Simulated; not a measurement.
## EuCd: which magnetic order is lowest

A self-consistent run ends on one state, which hangs on the start. Several orders of EuCd are therefore started and their energies compared.

Method: LDA with U = 3.6 eV on Eu f; plane-wave spin-polarised DFT, collinear, default PAW files, self-consistent single point.

In doubt: couplings from runs with rigid moments are approximate, which bears on exchange couplings and what follows from them.

### 1. Set-up

The structure is cubic, space group Pm-3m (No. 221). The conventional cell has a = 3.917 Å, b = 3.917 Å, c = 3.917 Å, α = 90.00°, β = 90.00°, γ = 90.00°. Nearest to Eu lie 8 Cd at 3.39 Å. Cd has 8 Eu at 3.39 Å nearest. Farther neighbours are not listed.

### 2. Order 1, typed as ferro +

The first start has every moment pointing the same way.

Input file input.yaml:

```yaml
crystal:
  lattice:
    - [3.91685441, 0.0, 0.0]
    - [0.0, 3.91685441, 0.0]
    - [0.0, 0.0, 3.91685441]
  atoms:
    - { symbol: Eu, position: [0.5, 0.5, 0.5], spin: 7.0 }
    - { symbol: Cd, position: [0.0, 0.0, 0.0] }
magnetization:
  spin_polarized: true
kpoints:
  mp_grid: { grid: [10, 10, 10] }
hamiltonian:
  xc: lda
  hubbard: { sites: [{ species: Eu, l: f, u_eff: 3.6 }] }
scf:
  occupations: { method: fermi_dirac, width: 0.1 }
  lower_state_search: "off"
checkpoint:
  write: ground.run
  compress: false
  write_wavefunctions: false
  write_every: 100000
```

The run is started by

```sh
$ dft run input.yaml --threads 2 --pin off --max-ram 5120MiB --backend cpu --events-out ev --progress --plain --runs-dir out
```

Numbers of over 12 decimals in the logs are rounded to 6 here.

The program printed:

```text
Eu: projections on atomic orbitals take those of the free atom [Kr 4d10] 4f7 5s2 5p6 5d0 6s2, of charge +0.00 (hamiltonian.pseudopotentials.projection_atoms); the dataset's partial waves leave at most 1.0e-3 of an orbital's norm unspanned inside its sphere
Cd: projections on atomic orbitals take those of the free atom [Ar 3d10] 4s2 4p6 4d10 5s2, of charge +0.00 (hamiltonian.pseudopotentials.projection_atoms); the dataset's partial waves leave at most 1.3e-5 of an orbital's norm unspanned inside its sphere
Engine: dft, aarch64-unknown-linux-gnu
Pseudopotentials: kind: paw
Pseudopotential: Eu, paw, valence charge 17, recommended cutoff 420 eV (normal), Eu.paw
Pseudopotential: Cd, paw, valence charge 20, recommended cutoff 420 eV (normal), Cd.paw
Functional definition: SPW92
  exchange = slater_x
  correlation = pw_c
Crystal: 2 atoms, lattice volume = 60.091 Å³
Basis set: ecut = 420 eV, 1189 PW (Γ)
Bands: 27, of which v1, the nominal top of the filled ones, is band 19 counted from 1 (18 counted from 0)
Symmetry: 48 space group operations
Space group: Pm-3m (ITA 221), of the structure as read, at distance tolerance 3.9e-5 Å
Magnetic group: BNS 221.92 (UNI 1594), of the structure as read, at distance tolerance 3.9e-5 Å
k-points: 56 of 1000
Non-local potential: Eu, projectors of the file, l = 0: 3, l = 1: 2, l = 2: 2, l = 3: 3
Non-local potential: Cd, projectors of the file, l = 0: 3, l = 1: 2, l = 2: 2, l = 3: 1
PAW form: soft (Blöchl's): semilocal exchange-correlation on the pseudo side does not see the compensation charge
PAW frozen core: Eu, regenerated for the run's functional, and the local potential with it (the file was generated under x = pbe(κ = 0.804, μ = 0.219515), c = pbe(β = 0.066725))
PAW frozen core: Cd, regenerated for the run's functional, and the local potential with it (the file was generated under x = pbe(κ = 0.804, μ = 0.219515), c = pbe(β = 0.066725))
PAW one-centre angular grid: Eu, 590 points (default); XC on 64 Gauss nodes
PAW one-centre angular grid: Cd, 590 points (default); XC on 64 Gauss nodes
Initial density: superposition of atomic densities (chi_scale 0.1, normalization cell)
Starting moments: Σ|m| = 7 μB on 1 of 2 sites
Initial wavefunctions: pseudopotential atomic-orbital guess
Functional: x = slater, c = lda
SCF iter   1: F=—  HF=-16682.964116 eV  |F-HF|=—  |Δ(HF+E_count)|=         —  Δρ=2.68e-1 (↑2.68e-1 ↓1.99e-1)  dr2=4.19e0  dr2_m=2.97e1  M=7.847 μB ∫|m|=7.859 μB  β_m=1.00  ethr=3.10e-3  ⟨swp⟩=5.3  Hψ=10795  notcnv=0
preconditioner: auto → Kerker (q_TF=auto, 2.516 Å⁻¹)  [metal: Δε(μ)=0.016 eV  Ē_g=10.980 eV  σ=0.100 eV  W_gap=0.04  n_scr=18 (ndim 8)  ℏωp=24.9 eV  f_vac=0.000  D(μ)=2.43/eV (n_scr^D=18)]
spin=Collinear: Kerker preconditioning applied to the charge; magnetization (m = ρ↑ − ρ↓) channel mixes plain (no charge-response kernel on spin).
SCF iter   2: F=—  HF=-16675.126741 eV  |F-HF|=—  |Δ(HF+E_count)|=    7.84e0  Δρ=4.80e-2 (↑4.80e-2 ↓2.00e-2)  dr2=1.09e0  dr2_m=5.49e-1  M=7.496 μB ∫|m|=7.510 μB  β_m=1.00  ethr=3.10e-3  ⟨swp⟩=3.1  Hψ=7991  notcnv=0
SCF iter   3: F=—  HF=-16678.328591 eV  |F-HF|=—  |Δ(HF+E_count)|=    3.20e0  Δρ=9.67e-3 (↑9.67e-3 ↓5.86e-3)  dr2=1.94e-1  dr2_m=7.50e-3  M=7.294 μB ∫|m|=7.303 μB  β_m=1.00  ethr=2.96e-3  ⟨swp⟩=3.3  Hψ=6417  notcnv=0  defer=2
SCF iter   4: F=—  HF=-16681.477483 eV  |F-HF|=—  |Δ(HF+E_count)|=    3.15e0  Δρ=6.15e-3 (↑6.15e-3 ↓5.42e-3)  dr2=2.64e-2  dr2_m=1.13e-2  M=7.205 μB ∫|m|=7.211 μB  β_m=0.30  ethr=5.26e-4  ⟨swp⟩=2.9  Hψ=6785  notcnv=0  defer=70
SCF iter   5: F=—  HF=-16683.017544 eV  |F-HF|=—  |Δ(HF+E_count)|=    1.54e0  Δρ=4.69e-3 (↑2.92e-3 ↓4.69e-3)  dr2=4.16e-3  dr2_m=7.44e-3  M=7.187 μB ∫|m|=7.192 μB  β_m=0.30  ethr=7.14e-5  ⟨swp⟩=2.3  Hψ=5935  notcnv=0  defer=74
SCF iter   6: F=—  HF=-16683.567418 eV  |F-HF|=—  |Δ(HF+E_count)|=   5.50e-1  Δρ=5.00e-3 (↑5.00e-3 ↓4.15e-3)  dr2=8.97e-4  dr2_m=1.11e-2  M=7.168 μB ∫|m|=7.173 μB  β_m=0.30  ethr=1.13e-5  ⟨swp⟩=2.5  Hψ=5467  notcnv=0  defer=74
SCF iter   7: F=—  HF=-16683.817638 eV  |F-HF|=—  |Δ(HF+E_count)|=   2.50e-1  Δρ=3.68e-3 (↑3.66e-3 ↓3.68e-3)  dr2=1.47e-4  dr2_m=7.36e-3  M=7.163 μB ∫|m|=7.168 μB  β_m=0.30  ethr=2.42e-6  ⟨swp⟩=2.5  Hψ=5642  notcnv=0  defer=74
SCF iter   8: F=—  HF=-16683.934908 eV  |F-HF|=—  |Δ(HF+E_count)|=   1.17e-1  Δρ=3.47e-3 (↑3.47e-3 ↓3.02e-3)  dr2=1.72e-4  dr2_m=5.78e-3  M=7.156 μB ∫|m|=7.161 μB  β_m=0.30  ethr=3.98e-7  ⟨swp⟩=3.1  Hψ=6256  notcnv=0  defer=74
SCF iter   9: F=—  HF=-16683.991301 eV  |F-HF|=—  |Δ(HF+E_count)|=   5.64e-2  Δρ=2.58e-3 (↑1.83e-3 ↓2.58e-3)  dr2=6.49e-4  dr2_m=2.56e-3  M=7.158 μB ∫|m|=7.162 μB  β_m=0.30  ethr=3.98e-7  ⟨swp⟩=2.6  Hψ=5198  notcnv=0  defer=74
SCF iter  10: F=—  HF=-16684.018916 eV  |F-HF|=—  |Δ(HF+E_count)|=   2.76e-2  Δρ=2.00e-3 (↑1.76e-3 ↓2.00e-3)  dr2=5.95e-5  dr2_m=1.94e-3  M=7.154 μB ∫|m|=7.158 μB  β_m=0.30  ethr=3.98e-7  ⟨swp⟩=2.0  Hψ=5241  notcnv=0  defer=74
Mixer restart at iter 10: flushing history
spin-set hold released at iteration 10 (site moments contracting): the magnetisation degrees of freedom join the quasi-Newton model from the next iteration; the mixer history was flushed
SCF iter  11: F=—  HF=-16684.032475 eV  |F-HF|=—  |Δ(HF+E_count)|=   1.36e-2  Δρ=1.58e-3 (↑1.39e-3 ↓1.58e-3)  dr2=3.56e-5  dr2_m=1.21e-3  M=7.153 μB ∫|m|=7.156 μB  β_m=0.64  ethr=1.61e-7  ⟨swp⟩=2.0  Hψ=4754  notcnv=0  defer=78
SCF iter  12: F=—  HF=-16684.046376 eV  |F-HF|=—  |Δ(HF+E_count)|=   1.39e-2  Δρ=3.59e-4 (↑3.59e-4 ↓2.44e-4)  dr2=5.30e-6  dr2_m=4.98e-5  M=7.149 μB ∫|m|=7.152 μB  β_m=0.82  ethr=9.62e-8  ⟨swp⟩=3.0  Hψ=6431  notcnv=0  defer=80
SCF iter  13: F=—  HF=-16684.046397 eV  |F-HF|=—  |Δ(HF+E_count)|=   2.10e-5  Δρ=7.96e-5 (↑7.96e-5 ↓5.38e-5)  dr2=7.46e-6  dr2_m=6.76e-7  M=7.149 μB ∫|m|=7.153 μB  β_m=0.76  ethr=1.43e-8  ⟨swp⟩=2.1  Hψ=4251  notcnv=0  defer=80
SCF iter  14: F=—  HF=-16684.046396 eV  |F-HF|=—  |Δ(HF+E_count)|=   9.94e-7  Δρ=1.29e-4 (↑1.29e-4 ↓1.21e-5)  dr2=6.48e-6  dr2_m=2.68e-6  M=7.148 μB ∫|m|=7.152 μB  β_m=0.62  ethr=1.43e-8  ⟨swp⟩=2.1  Hψ=4542  notcnv=0  defer=80
SCF iter  15: F=—  HF=-16684.046394 eV  |F-HF|=—  |Δ(HF+E_count)|=   2.10e-6  Δρ=4.94e-5 (↑4.94e-5 ↓4.32e-6)  dr2=9.79e-7  dr2_m=3.86e-7  M=7.148 μB ∫|m|=7.152 μB  β_m=0.48  ethr=1.43e-8  ⟨swp⟩=1.5  Hψ=3369  notcnv=0  defer=83
iter 16 met the thresholds in force, and the SCF goes on: an eigenvalue changes by 1.34 meV, over its tolerance of 0.50 meV (output.eigenvalues, Limitations)
SCF iter  16: F=-16684.046393 eV  HF=-16684.046393 eV  |F-HF|=5.66e-8  |Δ(HF+E_count)|=   3.72e-7  Δρ=9.27e-6 (↑9.27e-6 ↓1.25e-6)  dr2=3.34e-8  dr2_m=1.41e-8  M=7.148 μB ∫|m|=7.152 μB  β_m=0.74  ethr=2.70e-10  ⟨swp⟩=2.3  Hψ=8016  notcnv=0
SCF iter  17: F=-16684.046393 eV  HF=-16684.046393 eV  |F-HF|=2.40e-10  |Δ(HF+E_count)|=   1.49e-8  Δρ=6.58e-7 (↑6.58e-7 ↓3.98e-7)  dr2=4.40e-10  dr2_m=7.72e-11  M=7.148 μB ∫|m|=7.152 μB  ethr=9.03e-11  ⟨swp⟩=1.1  Hψ=7710  notcnv=0
SCF 1 converged in 17 iterations: F = -16684.046393 eV  dr2 = 4.40e-10
  greatest PAW one-centre occupation: 1.001 electrons in one spin orbital (limit 2), on the Eu atom at site 0 (counted from 0), in its partial waves of l = 0
SCF converged after 17 iterations
an eigenvalue changed by more than its tolerance at an iteration that met the thresholds in force, so the SCF went on 1 time: the last check found none over its tolerance
Magnetization: 7.1485 μB (22.0742 up, 14.9258 down)
Absolute magnetization: 7.1534 μB (∫|ρ↑−ρ↓|, with the PAW one-centre terms)
Spin contamination: 0.0165 ħ² per cell (⟨S²⟩ above its minimum at these occupations)
Per-site moments (μB) at R_I (Å): [(6.931367, 1.399239), (0.028881, 1.399239)]
Free energy (F): -16684.046393 eV
Harris-Foulkes:  -16684.046393 eV  (|F-HF|=2.40e-10)
Internal energy: -16684.005021 eV  (E = F + TS)
E sigma→0 (E₀):  -16684.025707 eV
Entropy (-TS):   -0.041372 eV (-20.686 meV/atom)
Fermi energy:    11.140217 eV
--- Per-component energies (eV) ---
  E_band       = -467.375394
  E_kinetic    = 855.446600
  E_local      = -5322.278310  (includes V_loc(G=0)·N_el)
  E_nonlocal   = 523.989286
  E_hartree    = 2340.467416
  E_xc         = -350.248657
  E_vxc        = -422.650734  (∫ρ·V_xc dr)
  E_hubbard    = 0.098211  (on-site DFT+U / exact-exchange correction)
  E_vhub       = -12.334463  (the Hubbard potential's part of the band-sum identity)
  E_paw        = -10137.575632  (= ΣΔE_a)
  E_vpaw       = -770.482718  (= ΣTr[D̂ρ^β])
  E_aug_tail   = 0.000010  (compensation charges beyond the density's cutoff)
  E_ewald      = -4595.805402
  E_core_change = 1.901457  (= ΣΔE_core)
  E_smearing   = -0.041372  (= −TS)
  E_closure    = -0.000000  (closes the sum)
  Σ components = -16684.046393   (vs F -16684.046393, Δ=0.00e0)
Occupation matrices written to <dir>
```

Wall time 8.5 s (2 threads of Arm Neoverse V2, shared host); peak memory 0.45 GiB.

Site moment by atom:

| atom | site moment (μB) |
| --- | --- |
| Eu1 | 6.93 |
| Cd2 | 0.03 |

The run ends ferromagnetic, with moments up to 6.93 μB.

### 3. Order 2, typed as antiferro q=(0,1/2,1/2) +−

Wavevectors q are in fractions of the reciprocal vectors of the first cell as typed.

Now an order with opposed moments, at the same cutoff and smearing.

This order needs a doubled cell of 4 atoms.

input.yaml, the sections that differ from step 2:

```yaml
crystal:
  lattice:
    - [3.91685441, 0.0, 0.0]
    - [0.0, 7.83370882, 0.0]
    - [0.0, 3.91685441, 3.91685441]
  atoms:
    - { symbol: Eu, position: [0.5, 0.0, 0.5], spin: 7.0 }
    - { symbol: Eu, position: [0.5, 0.5, 0.5], spin: -7.0 }
    - { symbol: Cd, position: [0.0, 0.0, 0.0] }
    - { symbol: Cd, position: [0.0, 0.5, 0.0] }
kpoints:
  mp_grid: { grid: [10, 5, 10] }
# magnetization, hamiltonian, scf, checkpoint: as in step 2
```

The program printed:

```text
[...]
Crystal: 4 atoms, lattice volume = 120.183 Å³
Basis set: ecut = 420 eV, 2369 PW (Γ)
Bands: 53, of which v1, the nominal top of the filled ones, is band 37 counted from 1 (36 counted from 0)
Symmetry: 16 space group operations
[...]
k-points: 72 of 500
[...]
Starting moments: Σ|m| = 14 μB on 2 of 4 sites
Starting magnetic order: antiferromagnet; a translation exchanges its spin sublattices: spin-degenerate at every k-point
[...]
SCF iter   1: F=—  HF=-33366.085475 eV  |F-HF|=—  |Δ(HF+E_count)|=         —  Δρ=2.36e-1 (↑2.36e-1 ↓2.36e-1)  dr2=8.20e0  dr2_m=5.95e1  M=0.000 μB ∫|m|=15.157 μB  β_m=1.00  ethr=3.10e-3  ⟨swp⟩=6.0  Hψ=13122  notcnv=0  defer=27
[...]
SCF iter  14: F=-33368.122068 eV  HF=-33368.122068 eV  |F-HF|=1.43e-8  |Δ(HF+E_count)|=   1.58e-9  Δρ=1.92e-6 (↑1.92e-6 ↓1.92e-6)  dr2=2.35e-8  dr2_m=1.49e-9  M=0.000 μB ∫|m|=14.439 μB  ethr=1.35e-10  ⟨swp⟩=15.2  Hψ=18692  notcnv=0
SCF 1 converged in 14 iterations: F = -33368.122068 eV  dr2 = 2.35e-8
[...]
SCF converged after 14 iterations
Magnetization: 0.0000 μB (37.0000 up, 37.0000 down)
Absolute magnetization: 14.4451 μB (∫|ρ↑−ρ↓|, with the PAW one-centre terms)
[...]
Per-site moments (μB) at R_I (Å): [(6.960065, 1.399239), (-6.960065, 1.399239), (-9.378750271609068e-16, 1.399239), (9.48268779252024e-16, 1.399239)]
Free energy (F): -33368.122068 eV
[...]
Internal energy: -33368.046746 eV  (E = F + TS)
E sigma→0 (E₀):  -33368.084407 eV
Entropy (-TS):   -0.075322 eV (-18.830 meV/atom)
Fermi energy:    11.106109 eV
[...]
Occupation matrices written to <dir>
```

Wall time 21 s (2 threads); peak memory 0.94 GiB; 41 s of CPU time.

Site moment by atom:

| atom | site moment (μB) |
| --- | --- |
| Eu1 | 6.96 |
| Eu2 | -6.96 |
| Cd3 | 0.00 |
| Cd4 | 0.00 |

The run ends antiferromagnetic, with moments up to 6.96 μB, 7.32 meV an atom below the first run in free energy.

### 4. Order 3, typed as antiferro q=(0,0,1/2) +−

The density is converged from the given moments; the state reached depends on that start.

This order needs a doubled cell of 4 atoms.

This run holds the same structure in another cell (b 7.834 → 3.917 Å, c 5.539 → 7.834 Å, α 45.0 → 90.0°).

input.yaml, the sections that differ from step 3:

```yaml
crystal:
  lattice:
    - [3.91685441, 0.0, 0.0]
    - [0.0, 3.91685441, 0.0]
    - [0.0, 0.0, 7.83370882]
  atoms:
    - { symbol: Eu, position: [0.5, 0.5, 0.25], spin: 7.0 }
    - { symbol: Eu, position: [0.5, 0.5, 0.75], spin: -7.0 }
    - { symbol: Cd, position: [0.0, 0.0, 0.0] }
    - { symbol: Cd, position: [0.0, 0.0, 0.5] }
kpoints:
  mp_grid: { grid: [10, 10, 5] }
# magnetization, hamiltonian, scf, checkpoint: as in step 3
```

The program printed:

```text
[...]
Crystal: 4 atoms, lattice volume = 120.183 Å³
Basis set: ecut = 420 eV, 2355 PW (Γ)
Bands: 53, of which v1, the nominal top of the filled ones, is band 37 counted from 1 (36 counted from 0)
Symmetry: 16 space group operations
[...]
k-points: 63 of 500
[...]
Starting moments: Σ|m| = 14 μB on 2 of 4 sites
[...]
Per-site moments (μB) at R_I (Å): [(6.935432, 1.399239), (-6.935432, 1.399239), (2.7361294243914385e-16, 1.399239), (-3.6611498479426955e-16, 1.399239)]
Free energy (F): -33368.095940 eV
[...]
Internal energy: -33368.022466 eV  (E = F + TS)
E sigma→0 (E₀):  -33368.059203 eV
Entropy (-TS):   -0.073474 eV (-18.369 meV/atom)
Fermi energy:    11.132935 eV
[...]
Occupation matrices written to <dir>
[key lines of the parts left out:]
SCF converged after 12 iterations
Magnetization: 0.0000 μB (37.0000 up, 37.0000 down)
```

Run time: 15 s. Hardware: 2 threads; peak memory 0.85 GiB; 29 s of CPU time.

Site moment by atom:

| atom | site moment (μB) |
| --- | --- |
| Eu1 | 6.94 |
| Eu2 | -6.94 |
| Cd3 | 0.00 |
| Cd4 | 0.00 |

The run ends antiferromagnetic, with moments up to 6.94 μB, 0.788 meV an atom below the first run in free energy.

### 5. Run 4 (antiferro q=(1/2,1/2,1/2) +−)

The density is converged from the given moments; the state reached depends on that start.

The cell is doubled to 4 atoms to hold this order.

This run holds the same structure in another cell (a 3.917 → 7.834 Å, b 3.917 → 5.539 Å, c 7.834 → 5.539 Å, α 90.0 → 60.0°, β 90.0 → 45.0°, γ 90.0 → 45.0°).

input.yaml, the sections that differ from step 4:

```yaml
crystal:
  lattice:
    - [7.83370882, 0.0, 0.0]
    - [3.91685441, 3.91685441, 0.0]
    - [3.91685441, 0.0, 3.91685441]
  atoms:
    - { symbol: Eu, position: [0.75, 0.5, 0.5], spin: 7.0 }
    - { symbol: Eu, position: [0.25, 0.5, 0.5], spin: -7.0 }
    - { symbol: Cd, position: [0.0, 0.0, 0.0] }
    - { symbol: Cd, position: [0.5, 0.0, 0.0] }
kpoints:
  mp_grid: { grid: [5, 10, 10] }
# magnetization, hamiltonian, scf, checkpoint: as in step 4
```

The program printed:

```text
[...]
Crystal: 4 atoms, lattice volume = 120.183 Å³
Basis set: ecut = 420 eV, 2397 PW (Γ)
Bands: 53, of which v1, the nominal top of the filled ones, is band 37 counted from 1 (36 counted from 0)
Symmetry: 48 space group operations
[...]
k-points: 28 of 500
[...]
Starting moments: Σ|m| = 14 μB on 2 of 4 sites
[...]
Per-site moments (μB) at R_I (Å): [(6.921207, 1.399239), (-6.921207, 1.399239), (-6.933741254252108e-16, 1.399239), (5.291102654701682e-16, 1.399239)]
Free energy (F): -33368.083250 eV
[...]
Internal energy: -33368.009773 eV  (E = F + TS)
E sigma→0 (E₀):  -33368.046511 eV
Entropy (-TS):   -0.073477 eV (-18.369 meV/atom)
Fermi energy:    11.124732 eV
[...]
Occupation matrices written to <dir>
[key lines of the parts left out:]
SCF converged after 13 iterations
Magnetization: 0.0000 μB (37.0000 up, 37.0000 down)
```

The job ended after 7.7 s (2 threads; peak memory 0.64 GiB).

The run ends antiferromagnetic, with moments up to 6.92 μB, 2.38 meV an atom above the first run in free energy.

### 6. The states side by side

Lowest of the starts tried; no proof of the ground state. Ranking, by row:

| typed order | final state | order kept | energy over the lowest (meV an atom) | energy (meV a magnetic atom) | largest moment (μB) | net moment (μB a cell) | atoms |
| --- | --- | --- | --- | --- | --- | --- | --- |
| antiferro q=(0,1/2,1/2) +- | antiferromagnetic | yes | 0 | 0 | 6.96 | 0 | 4 |
| antiferro q=(0,0,1/2) +- | antiferromagnetic | yes | 6.532 | 13.06 | 6.935 | 0 | 4 |
| ferro + | ferromagnetic | yes | 7.32 | 14.64 | 6.931 | 7.148 | 2 |
| antiferro q=(1/2,1/2,1/2) +- | antiferromagnetic | yes | 9.705 | 19.41 | 6.921 | 0 | 4 |

### 7. Check by the couplings

Couplings from a run on the lowest state (rigid moments), the nearest shells, then any above a tenth of the largest J:

| pair | distance (Å) | mean J (meV) | range within the shell (meV) |
| --- | --- | --- | --- |
| Eu–Eu | 3.92 | -0.209 | 0.92 |
| Eu–Eu | 5.54 | -0.305 | 0.11 |
| Eu–Eu | 6.78 | 0.515 | 0 |
| Eu–Eu | 7.83 | 0.155 | 0.015 |
| Eu–Eu | 8.76 | 0.00928 | 0.013 |
| Eu–Eu | 9.59 | -0.0712 | 0.0080 |

With E = −Σ J e·e over ordered pairs, summed pair by pair out to 11.08 Å, the orders cost (meV a magnetic atom):

| typed order | self-consistent | from the couplings |
| --- | --- | --- |
| antiferro q=(0,1/2,1/2) +- | 0.0 | 0.0 |
| antiferro q=(0,0,1/2) +- | 13.1 | 11.2 |
| ferro + | 14.6 | 11.8 |
| antiferro q=(1/2,1/2,1/2) +- | 19.4 | 18.0 |

### 8. Summary of results

- lowest state found: antiferromagnetic (typed antiferro q=(0,1/2,1/2) +−)
- largest site moment in that state: 6.96 μB
- net moment a cell in that state: 0 μB
- next state: antiferromagnetic, 13.1 meV a magnetic atom higher

**Reading.** Of the runs that finished, the antiferromagnetic state from the start «antiferro q=(0,1/2,1/2) +−» lies lowest, with moments up to 6.96 μB, 13 meV a magnetic atom below the next, another antiferromagnetic state. The moments on Eu change by no more than 1 % between the orders, so they keep their size. The couplings rank the orders as the self-consistent runs do; the largest miss is 2.86 meV, on an order at 14.6 meV.

To bear in mind: Only free energies at a smearing of 0.1 eV are compared; with states at the Fermi level the differences shift at zero width. Only 4 distinct end states were reached, which is no proof of the ground state: further patterns and wavevectors are not in the ranking. The cell is a computed entry of a database, at its computed volume; whether it is the phase that this substance takes at low temperature was not checked, so the results belong to this structure alone. The program's own search for lower states was off in the run that this rests on. The 4f shell is half filled, so it carries no orbital moment to first order.

[Logs and program files are shortened in this print: banners, set-up blocks, solver, clock and traceback lines can be left out without a mark of their own.]

[Logs are printed without paths, hosts, clocks, repeated set-up lines and the standing remarks that a program may print on its own settings, such as how far it seeks lower states.]

[Hosts, paths, dates, database ids (printed as entryN), source tags and the programs' standing remarks are cut or masked in the printed files.]

[Where a cell is said to come from a database of computed structures, the database is the Materials Project.]
